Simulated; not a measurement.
## A single-molecule junction: 1,4-phenylene with amine ends, between Au (111) faces with adatoms

Where do the molecule's levels lie against the Fermi level, and what passes?

The experiment to be reproduced. STM break junctions of 1,4-benzenediamine between gold in solution at room temperature and 25 mV gave a most frequent conductance of 0.0064 ± 0.0004 G0 (Venkataraman et al., Nano Lett. (2006), arXiv:cond-mat/0603281).

Main program and level: unnamed code; DFT PBE, plane waves, PAW; relaxation of a junction, electrodes held but for their tips, in the first sound run; inputs show where later runs differ.

Report form: the programs' logs are mostly left out.

## 1. The starting structure

The cell holds 63 atoms: 47 Au, 2 N, 6 C and 8 H. Its edges and angles: a = 8.825 Å, b = 8.825 Å, c = 21.856 Å, α = 90.0°, β = 90.0°, γ = 60.0°. Electrodes: Au (111) 3x3 face with an adatom; the apex atoms were set 7.782 Å apart; the free molecule is Nc1ccc(N)cc1. Regions: lower lead, 28 atoms (28 Au); bridge, 16 atoms (2 N, 6 C and 8 H); upper lead, 19 atoms (19 Au). The structure is stacked along c, and the current runs across the ab planes.

## 2. Relaxation of the scattering region

The bridge and the electrodes' tips relax, while 45 atoms stay at the lead's spacing, so that the ends still repeat as a lead.

Contents of input.yaml:

```yaml
crystal:
  lattice:
    - [8.8246926292, 0.0, 0.0]
    - [4.4123463146, 7.6424079975, 0.0]
    - [0.0, 0.0, 21.8561017437]
  atoms:
    - { symbol: Au, position: [0.833333333, 0.833333333, 0.0] }
    - { symbol: Au, position: [0.833333333, 0.166666667, 0.0] }
    - { symbol: Au, position: [0.833333333, 0.5, 0.0] }
    - { symbol: Au, position: [0.166666667, 0.833333333, 0.0] }
    - { symbol: Au, position: [0.166666667, 0.166666667, 0.0] }
    - { symbol: Au, position: [0.166666667, 0.5, 0.0] }
    - { symbol: Au, position: [0.5, 0.833333333, 0.0] }
    - { symbol: Au, position: [0.5, 0.166666667, 0.0] }
    - { symbol: Au, position: [0.5, 0.5, 0.0] }
    - { symbol: Au, position: [0.944444444, 0.944444444, 0.109890462] }
    - { symbol: Au, position: [0.944444444, 0.277777778, 0.109890462] }
    - { symbol: Au, position: [0.944444444, 0.611111111, 0.109890462] }
    - { symbol: Au, position: [0.277777778, 0.944444444, 0.109890462] }
    - { symbol: Au, position: [0.277777778, 0.277777778, 0.109890462] }
    - { symbol: Au, position: [0.277777778, 0.611111111, 0.109890462] }
    - { symbol: Au, position: [0.611111111, 0.944444444, 0.109890462] }
    - { symbol: Au, position: [0.611111111, 0.277777778, 0.109890462] }
    - { symbol: Au, position: [0.611111111, 0.611111111, 0.109890462] }
    - { symbol: Au, position: [0.055555556, 0.055555556, 0.219780924] }
    - { symbol: Au, position: [0.055555556, 0.388888889, 0.219780924] }
    - { symbol: Au, position: [0.055555556, 0.722222222, 0.219780924] }
    - { symbol: Au, position: [0.388888889, 0.055555556, 0.219780924] }
    - { symbol: Au, position: [0.388888889, 0.388888889, 0.219780924] }
    - { symbol: Au, position: [0.388888889, 0.722222222, 0.219780924] }
    - { symbol: Au, position: [0.722222222, 0.055555556, 0.219780924] }
    - { symbol: Au, position: [0.722222222, 0.388888889, 0.219780924] }
    - { symbol: Au, position: [0.722222222, 0.722222222, 0.219780924] }
    - { symbol: Au, position: [0.5, 0.5, 0.321979054] }
    - { symbol: "N", position: [0.602628075, 0.294681014, 0.393501622] }
    - { symbol: C, position: [0.55600678, 0.387952084, 0.448591095] }
    - { symbol: C, position: [0.662467299, 0.446760889, 0.473943222] }
    - { symbol: C, position: [0.609271724, 0.553184527, 0.526056628] }
    - { symbol: C, position: [0.443992944, 0.612048127, 0.551408894] }
    - { symbol: C, position: [0.337532371, 0.553239471, 0.526056709] }
    - { symbol: C, position: [0.390727975, 0.446815815, 0.473943306] }
    - { symbol: "N", position: [0.397371772, 0.705319067, 0.606498406] }
    - { symbol: H, position: [0.733783158, 0.223414225, 0.386554451] }
    - { symbol: H, position: [0.542698462, 0.223453186, 0.386554367] }
    - { symbol: H, position: [0.789105886, 0.408769068, 0.453823255] }
    - { symbol: H, position: [0.697951756, 0.591133084, 0.546176448] }
    - { symbol: H, position: [0.210893686, 0.591231424, 0.5461766] }
    - { symbol: H, position: [0.302047897, 0.40886743, 0.453823443] }
    - { symbol: H, position: [0.457301417, 0.776546833, 0.613445642] }
    - { symbol: H, position: [0.266216658, 0.776585777, 0.613445656] }
    - { symbol: Au, position: [0.5, 0.5, 0.678020946] }
    - { symbol: Au, position: [0.277777778, 0.277777778, 0.780219076] }
    - { symbol: Au, position: [0.277777778, 0.611111111, 0.780219076] }
    - { symbol: Au, position: [0.277777778, 0.944444444, 0.780219076] }
    - { symbol: Au, position: [0.611111111, 0.277777778, 0.780219076] }
    - { symbol: Au, position: [0.611111111, 0.611111111, 0.780219076] }
    - { symbol: Au, position: [0.611111111, 0.944444444, 0.780219076] }
    - { symbol: Au, position: [0.944444444, 0.277777778, 0.780219076] }
    - { symbol: Au, position: [0.944444444, 0.611111111, 0.780219076] }
    - { symbol: Au, position: [0.944444444, 0.944444444, 0.780219076] }
    - { symbol: Au, position: [0.388888889, 0.388888889, 0.890109538] }
    - { symbol: Au, position: [0.388888889, 0.722222222, 0.890109538] }
    - { symbol: Au, position: [0.388888889, 0.055555556, 0.890109538] }
    - { symbol: Au, position: [0.722222222, 0.388888889, 0.890109538] }
    - { symbol: Au, position: [0.722222222, 0.722222222, 0.890109538] }
    - { symbol: Au, position: [0.722222222, 0.055555556, 0.890109538] }
    - { symbol: Au, position: [0.055555556, 0.388888889, 0.890109538] }
    - { symbol: Au, position: [0.055555556, 0.722222222, 0.890109538] }
    - { symbol: Au, position: [0.055555556, 0.055555556, 0.890109538] }
kpoints:
  mp_grid: { grid: [2, 2, 1] }
scf:
  occupations: { method: fermi_dirac, width: 0.1 }
hamiltonian:
  xc: pbe
relax:
  constraints:
    - { sites: [0, 1, 2, 3, 4, 5, 6, 7, 8, 9, 10, 11, 12, 13, 14, 15, 16, 17, 18, 19, 20, 21, 22, 23, 24, 25, 26, 45, 46, 47, 48, 49, 50, 51, 52, 53, 54, 55, 56, 57, 58, 59, 60, 61, 62] }
  f_tol: 0.05
  max_steps: 35
```

The run is started by

```console
$ dft run input.yaml --threads 16 --pin off --max-ram 32768MiB --backend cpu --events-out ev --progress --plain --runs-dir out
```

It took 3 min on 16 threads of Arm Neoverse N1, shared host; peak memory 12 GiB.

This run has no spin polarisation although its electron count is odd.

Step by step:

| step | energy less that of the first step (eV) | largest force component (eV/Å) |
| --- | --- | --- |
| 1 | 0.0000 | 1.2909 |
| 2 | -0.1721 | 0.7732 |
| 3 | -0.2406 | 0.2000 |
| 4 | -0.2461 | 0.0635 |
| 5 | -0.2463 | 0.0989 |
| 6 | -0.2470 | 0.0084 |

The run keeps the 2 symmetry operations that it works with, so distortions that break them were not tested.

The atoms that moved most (Å):

| atom | dx | dy | dz | length |
| --- | --- | --- | --- | --- |
| Au28 | 0.000 | 0.092 | -0.122 | 0.153 |
| Au45 | 0.000 | -0.092 | 0.122 | 0.153 |
| N36 | 0.000 | -0.062 | 0.046 | 0.077 |
| N29 | 0.000 | 0.062 | -0.046 | 0.077 |
| H37 | -0.011 | 0.039 | -0.060 | 0.073 |
| H44 | 0.011 | -0.039 | 0.060 | 0.073 |
| H38 | 0.011 | 0.039 | -0.060 | 0.072 |
| H43 | -0.011 | -0.039 | 0.060 | 0.072 |

Numbers from this step:

| Property | Result |
| --- | --- |
| energy at zero smearing | -620411.5223 eV |

The largest force component on a free atom ends at 0.008 eV/Å, under the limit of 0.05. The apex atoms end 8.03 Å apart, and their nearest bridge atoms lie at 2.29 Å (Au–N) and 2.29 Å (Au–N).

## 3. Transmission

This step: DFT PBE, plane waves, PAW; transmission of a junction between electrodes.

The cell is now read as a scatterer between two semi-infinite leads, named by two sites one period apart. The scattering states in its self-consistent potential are matched to the leads' states at each energy. A mesh across the current samples the surface zone of the faces.

input.yaml: that of step 2 with these lines changed.

```diff
@@ -33,20 +33,20 @@
     - { symbol: Au, position: [0.722222222, 0.722222222, 0.219780924] }
-    - { symbol: Au, position: [0.5, 0.5, 0.321979054] }
-    - { symbol: "N", position: [0.602628075, 0.294681014, 0.393501622] }
-    - { symbol: C, position: [0.55600678, 0.387952084, 0.448591095] }
-    - { symbol: C, position: [0.662467299, 0.446760889, 0.473943222] }
-    - { symbol: C, position: [0.609271724, 0.553184527, 0.526056628] }
-    - { symbol: C, position: [0.443992944, 0.612048127, 0.551408894] }
-    - { symbol: C, position: [0.337532371, 0.553239471, 0.526056709] }
-    - { symbol: C, position: [0.390727975, 0.446815815, 0.473943306] }
-    - { symbol: "N", position: [0.397371772, 0.705319067, 0.606498406] }
-    - { symbol: H, position: [0.733783158, 0.223414225, 0.386554451] }
-    - { symbol: H, position: [0.542698462, 0.223453186, 0.386554367] }
-    - { symbol: H, position: [0.789105886, 0.408769068, 0.453823255] }
-    - { symbol: H, position: [0.697951756, 0.591133084, 0.546176448] }
-    - { symbol: H, position: [0.210893686, 0.591231424, 0.5461766] }
-    - { symbol: H, position: [0.302047897, 0.40886743, 0.453823443] }
-    - { symbol: H, position: [0.457301417, 0.776546833, 0.613445642] }
-    - { symbol: H, position: [0.266216658, 0.776585777, 0.613445656] }
-    - { symbol: Au, position: [0.5, 0.5, 0.678020946] }
+    - { symbol: Au, position: [0.4939952274, 0.5120041718, 0.3163954135] }
+    - { symbol: "N", position: [0.5986087338, 0.302729936, 0.3913938656] }
+    - { symbol: C, position: [0.5528726249, 0.3942265488, 0.4480178621] }
+    - { symbol: C, position: [0.6635465278, 0.4473499505, 0.4741087779] }
+    - { symbol: C, position: [0.6109352418, 0.5526005953, 0.5258913647] }
+    - { symbol: C, position: [0.4471273751, 0.6057734512, 0.5519821379] }
+    - { symbol: C, position: [0.3364534722, 0.5526500495, 0.5258912221] }
+    - { symbol: C, position: [0.3890647582, 0.4473994047, 0.4741086353] }
+    - { symbol: "N", position: [0.4013912662, 0.697270064, 0.6086061344] }
+    - { symbol: H, position: [0.7299860794, 0.2285129529, 0.3838020449] }
+    - { symbol: H, position: [0.5414138482, 0.2285444306, 0.383802442] }
+    - { symbol: H, position: [0.7900174315, 0.4083768349, 0.4531521656] }
+    - { symbol: H, position: [0.698462865, 0.591534866, 0.5468481426] }
+    - { symbol: H, position: [0.2099825685, 0.5916231651, 0.5468478344] }
+    - { symbol: H, position: [0.301537135, 0.408465134, 0.4531518574] }
+    - { symbol: H, position: [0.4585861518, 0.7714555694, 0.616197558] }
+    - { symbol: H, position: [0.2700139206, 0.7714870471, 0.6161979551] }
+    - { symbol: Au, position: [0.5060047726, 0.4879958282, 0.6836045865] }
     - { symbol: Au, position: [0.277777778, 0.277777778, 0.780219076] }
@@ -70,3 +70,3 @@
 kpoints:
-  mp_grid: { grid: [2, 2, 1] }
+  mp_grid: { grid: [4, 4, 1] }
 scf:
@@ -75,6 +75,8 @@
   xc: pbe
-relax:
-  constraints:
-    - { sites: [0, 1, 2, 3, 4, 5, 6, 7, 8, 9, 10, 11, 12, 13, 14, 15, 16, 17, 18, 19, 20, 21, 22, 23, 24, 25, 26, 45, 46, 47, 48, 49, 50, 51, 52, 53, 54, 55, 56, 57, 58, 59, 60, 61, 62] }
-  f_tol: 0.05
-  max_steps: 35
+output:
+  transmission: { leads: [[54, 8]], e_range: [-2.0, 2.0], de: 0.05, kmesh: [4, 4] }
+  dos: { projected: true, e_range: [-5, 4] }
+  write_potential: true
+  write_density: true
+  volumetric_format: npy
+  elf: true
```

It took 53 min on 16 threads; peak memory 25 GiB.

Numbers from this step:

* energy at zero smearing: -620413.4469 eV
* transmission at the energy nearest the Fermi level, one spin: 0.02509
* step of the lead's Hamiltonian: 45.3 meV
* channels of the bulk lead, one spin, mean over the mesh: 7.688

Table of transmission, one spin by energy, zero at the Fermi level:

| energy (eV) | transmission, one spin |
| --- | --- |
| -2.00 | 0.661 |
| -1.90 | 0.396 |
| -1.80 | 0.401 |
| -1.70 | 0.545 |
| -1.55 | 0.951 |
| -1.45 | 0.915 |
| -1.35 | 0.929 |
| -1.25 | 0.754 |
| -1.15 | 0.481 |
| -1.05 | 0.294 |
| -0.90 | 0.154 |
| -0.80 | 0.104 |
| -0.70 | 0.0761 |
| -0.60 | 0.0644 |
| -0.50 | 0.0583 |
| -0.40 | 0.0421 |
| -0.25 | 0.0328 |
| -0.15 | 0.0293 |
| -0.05 | 0.0263 |
| 0.00 | 0.0251 |
| 0.05 | 0.0243 |
| 0.15 | 0.0231 |
| 0.25 | 0.0281 |
| 0.40 | 0.0116 |
| 0.50 | 0.0103 |
| 0.60 | 0.0101 |
| 0.70 | 0.0101 |
| 0.80 | 0.0101 |
| 0.90 | 0.0103 |
| 1.05 | 0.0115 |
| 1.15 | 0.0126 |
| 1.25 | 0.0144 |
| 1.35 | 0.0183 |
| 1.45 | 0.0171 |
| 1.55 | 0.0248 |
| 1.70 | 0.161 |
| 1.80 | 0.103 |
| 1.90 | 0.783 |
| 2.00 | 0.226 |

Open channels of the lead, one spin against energy, zero at the Fermi level:

energy (eV), open channels of the lead, one spin and a bar from the least value:
```
   -2.000       16.0 ##############################
   -1.800       10.9 ################
   -1.600        7.2 ######
   -1.400        4.9 
   -1.200        5.7 ##
   -1.000        5.7 ##
   -0.800        5.7 ##
   -0.600        5.8 ##
   -0.400        6.6 ####
   -0.200        7.7 #######
    0.000        7.7 #######
    0.200        7.7 #######
    0.400        7.3 ######
    0.600        7.3 ######
    0.800        7.3 ######
    1.000        7.3 ######
    1.200        8.1 ########
    1.400        7.5 #######
    1.600        7.9 ########
    1.800        7.5 #######
    2.000        7.5 #######
```

The planar mean of the electrostatic potential energy, less the Fermi level oscillates, so the rows of the table below give means over windows of 1 Å about each position, cut where the curve ends. Its maxima inside the range that stand out by 2 % of the span (Å: eV): 1.2: 0.926, 3.6: 0.962, 6.3: 2.77, 7.9: 3.04, 9.2: 2.57, 10.9: 1.79, 12.7: 2.57, 14.0: 3.04, 15.6: 2.77, 18.2: 0.962, 20.7: 0.926. Its minima: 2.3: -16.1, 4.8: -16.0, 7.0: 2.17, 8.5: 1.58, 10.1: 0.0194, 11.8: 0.0194, 13.4: 1.58, 14.9: 2.17, 17.0: -16.0, 19.5: -16.1.

The planar mean of the electrostatic potential energy, less the Fermi level by z; means over each step:

| z (Å) | planar mean of the electrostatic potential energy, less the Fermi level (eV) |
| --- | --- |
| 0 | -14.1 |
| 1 | -2.29 |
| 2 | -11.0 |
| 3 | -7.94 |
| 4 | -4.50 |
| 5 | -13.1 |
| 6 | 1.02 |
| 7 | 2.32 |
| 8 | 2.48 |
| 9 | 2.18 |
| 10 | 0.555 |
| 11 | 1.18 |
| 12 | 0.785 |
| 13 | 2.12 |
| 14 | 2.60 |
| 15 | 2.34 |
| 16 | -0.377 |
| 17 | -13.9 |
| 18 | -2.66 |
| 19 | -10.3 |
| 20 | -8.76 |
| 21 | -3.92 |

Projected DOS an atom over height of the atomic layer and energy from the Fermi level. Layers: Au9 Au9 Au9 Au N C C2 C2 C N Au Au9 Au9 (hydrogen named only where alone); broadened by a Gaussian of 0.15 eV, since few k-points sample the long cell.

Values in states/eV, 22 rows by 13 columns, each cell a mean:
```
0.30 0.23 0.17 0.20 0.01 0.01 0.06 0.06 0.01 0.01 0.20 0.17 0.23
0.26 0.21 0.28 0.24 0.02 0.01 0.02 0.02 0.01 0.02 0.24 0.28 0.21
0.20 0.20 0.26 0.26 0.02 0.00 0.01 0.01 0.00 0.02 0.26 0.26 0.20
0.12 0.18 0.17 0.26 0.02 0.00 0.01 0.01 0.00 0.02 0.26 0.17 0.18
0.16 0.27 0.26 0.33 0.02 0.00 0.01 0.01 0.00 0.02 0.33 0.26 0.27
0.30 0.31 0.29 0.30 0.03 0.00 0.01 0.01 0.00 0.03 0.30 0.29 0.31
0.32 0.25 0.30 0.35 0.04 0.01 0.02 0.02 0.01 0.04 0.35 0.30 0.25
0.23 0.21 0.27 0.39 0.05 0.01 0.03 0.03 0.01 0.05 0.39 0.27 0.21
0.22 0.25 0.31 0.47 0.05 0.02 0.04 0.04 0.02 0.05 0.47 0.31 0.25
0.43 0.43 0.55 0.75 0.07 0.05 0.07 0.07 0.05 0.07 0.75 0.55 0.43
1.16 1.06 1.10 1.01 0.05 0.04 0.06 0.06 0.04 0.05 1.01 1.10 1.06
2.55 2.45 2.23 1.41 0.04 0.04 0.06 0.06 0.04 0.04 1.41 2.23 2.45
2.09 2.42 2.77 2.20 0.05 0.09 0.10 0.10 0.09 0.05 2.20 2.77 2.42
1.67 2.08 2.73 4.05 0.05 0.07 0.09 0.09 0.07 0.05 4.05 2.73 2.08
1.84 1.87 2.71 5.28 0.04 0.04 0.22 0.22 0.04 0.04 5.28 2.71 1.87
2.44 1.76 2.57 4.49 0.04 0.04 1.04 1.04 0.04 0.04 4.49 2.57 1.76
1.86 1.82 2.36 3.07 0.04 0.05 0.51 0.51 0.05 0.04 3.07 2.36 1.82
1.89 1.99 2.88 2.45 0.04 0.04 0.07 0.07 0.04 0.04 2.45 2.88 1.99
2.89 2.53 2.89 1.78 0.04 0.02 0.04 0.04 0.02 0.04 1.78 2.89 2.53
2.67 2.67 2.44 1.93 0.06 0.02 0.07 0.07 0.02 0.06 1.93 2.44 2.67
2.45 2.24 2.09 1.75 0.05 0.02 0.06 0.06 0.02 0.05 1.75 2.09 2.24
2.27 1.90 1.89 1.20 0.04 0.02 0.05 0.05 0.02 0.04 1.20 1.89 1.90
```
Columns: height of the atomic layer (Å) from 0 to 19.5 (not evenly spaced); rows upwards: energy from the Fermi level (eV) from -4.97 to 1.47.

ELF in the ca plane at fractional y = 0.389, with atoms of Au and C and H within 0.2 Å of it. It is the smooth field of the valence electrons, not physical close to the nuclei.

Ten even steps from '0' (0.00 × 1e-1) to '9' (9.99 × 1e-1), each cell a mean:
```
21112222123444321100000002320000000000000012
32123332212222211000000058872000000000000112
32223443211222111000000289995100000000000112
32123332212232221000000399997200000000000012
21112222123454322100000289998311110000000011
11111111124565432100000059997543210000000001
11111111135676432111000015766665420001111111
11111221124565422221111013655665320001222221
21112222123444222332134335887542210012233322
32123332212222222332267664576310000012344332
32223443211122123332278773155200000012344432
32123332212232222332257654687310000012344332
21112222123454322332133225887643210002233322
11111111124565422221110013655665420001222211
11111111134676432111000026776665320000111111
11111221124565432100000169997543210000000001
21112222123444321100000389998311100000000011
32123332212222211000000399997200000000000012
32223443211222111000000279995100000000000112
32123332112232221000000047862000000000000112
21112222123444322100000001210000000000000011
11111111124565432100000000000000000000000011
11111111135676532110000000000000000000000011
11111221124565432100000000000000000000000011
```
Columns run along c (16.0 Å, from fractional 0.02 to 0.75 of the cell), rows up along a (8.8 Å). Atoms in or near the plane, at fractional coordinates: Au at (0.22, 0.06), Au at (0.22, 0.39), Au at (0.22, 0.72), C at (0.45, 0.55), H at (0.45, 0.79), H at (0.45, 0.30).

Electrostatic potential energy in the ca plane at fractional y = 0.389, with atoms of Au and C and H within 0.2 Å of it. With pseudopotentials it is smooth inside the atoms' cores, unlike the true potential.

Ten even steps from '0' (-36 eV) to '9' (14 eV), each cell a mean:
```
99999999999999999999999999999887899742368988
99999999999999999999999999999755789988899986
99999999999999999999999999999744689999999975
99999999998689999999999999999866789987789986
89999999996158999999999999999988899731268998
79999999998557899999999999999999998400027999
79999999998623799999999999999999998300016999
89999999998512799999999999999999998500027999
89888998886556899999999877899877899742368988
98767887751037999999999753588755789988899986
98666886640017999999998732478744689999999975
98777887762147999999999754688866789987789986
89888999887546899999999887899988899731268998
79999999998512799999999999999999998400027999
79999999998624799999999999999999998300016999
89999999997467899999999999999999998500027999
99999999996159999999999999999887899742368988
99999999998789999999999999999755789988899986
99999999999999999999999999999744689999999975
99999999999999999999999999999866789987789986
89999999999999999999999999999988899731268998
79999999999999999999999999999999998400027999
79999999999999999999999999999999998300016999
89999999999999999999999999999999998500027999
```
Columns run along c (16.0 Å, from fractional 0.27 to 1.00 of the cell; values clipped at the 3rd and 97th percentile), rows up along a (8.8 Å). Atoms in or near the plane, at fractional coordinates: C at (0.45, 0.55), H at (0.45, 0.79), H at (0.45, 0.30), Au at (0.89, 0.39), Au at (0.89, 0.72), Au at (0.89, 0.06).

Valence density in the ca plane at fractional y = 0.389, with atoms of Au and C and H within 0.2 Å of it. It is the smooth field of the valence electrons, not physical close to the nuclei.

Values in units of 1e0 e/Å³, 13 rows by 16 columns, each cell a mean:
```
 1.4  0.2  0.0  0.0  0.0  0.0  0.0  0.0  0.0  0.0  0.0  0.2  0.8  0.3  1.1  0.8
 0.3  0.1  0.0  0.0  0.0  0.1  0.0  0.0  0.0  0.0  0.0  0.3  1.3  0.3  0.3  0.2
 3.9  0.3  0.0  0.0  0.1  0.9  0.2  0.0  0.0  0.0  0.0  0.1  0.4  0.3  3.1  2.1
10.0  0.8  0.1  0.0  0.1  1.0  0.5  0.1  0.0  0.0  0.1  0.1  0.2  0.3  7.9  5.4
 3.3  0.4  0.3  0.3  0.4  1.3  0.5  0.1  0.0  0.2  0.6  0.3  0.5  0.3  2.6  1.8
 0.3  0.3  0.8  0.7  1.3  1.6  0.3  0.0  0.0  0.5  2.0  0.6  1.3  0.3  0.3  0.2
 1.7  0.4  0.5  0.4  0.6  1.5  0.4  0.1  0.0  0.3  1.0  0.4  0.7  0.3  1.4  1.0
 9.1  0.7  0.1  0.1  0.1  1.1  0.6  0.1  0.0  0.1  0.1  0.1  0.2  0.3  7.2  4.9
 6.1  0.5  0.0  0.0  0.1  1.1  0.3  0.0  0.0  0.0  0.0  0.1  0.3  0.3  4.8  3.3
 0.5  0.1  0.0  0.0  0.0  0.3  0.1  0.0  0.0  0.0  0.0  0.2  1.1  0.3  0.5  0.4
 0.6  0.1  0.0  0.0  0.0  0.0  0.0  0.0  0.0  0.0  0.0  0.2  1.0  0.3  0.5  0.4
 6.7  0.5  0.0  0.0  0.0  0.0  0.0  0.0  0.0  0.0  0.0  0.1  0.3  0.3  5.3  3.6
 8.8  0.7  0.0  0.0  0.0  0.0  0.0  0.0  0.0  0.0  0.0  0.1  0.2  0.3  7.0  4.7
```
Columns run along c (16.0 Å, from fractional 0.21 to 0.95 of the cell), rows up along a (8.8 Å). Atoms in or near the plane, at fractional coordinates: Au at (0.22, 0.06), Au at (0.22, 0.39), Au at (0.22, 0.72), C at (0.45, 0.55), H at (0.45, 0.79), H at (0.45, 0.30), Au at (0.89, 0.39), Au at (0.89, 0.72), Au at (0.89, 0.06).

The transmission at the computed energy nearest the Fermi level is 0.0251. The value hangs on where a semilocal functional puts the molecule's levels, which is known only roughly. The lead's Hamiltonian steps by 45.3 meV, which the program calls too much for a lead.

(Continued in part 2 of 2.)

[Logs are printed without paths, hosts, clocks, repeated set-up lines and the standing remarks that a program may print on its own settings, such as how far it seeks lower states.]

[Hosts, paths, dates, database ids (printed as entryN), source tags and the programs' standing remarks are cut or masked in the printed files.]
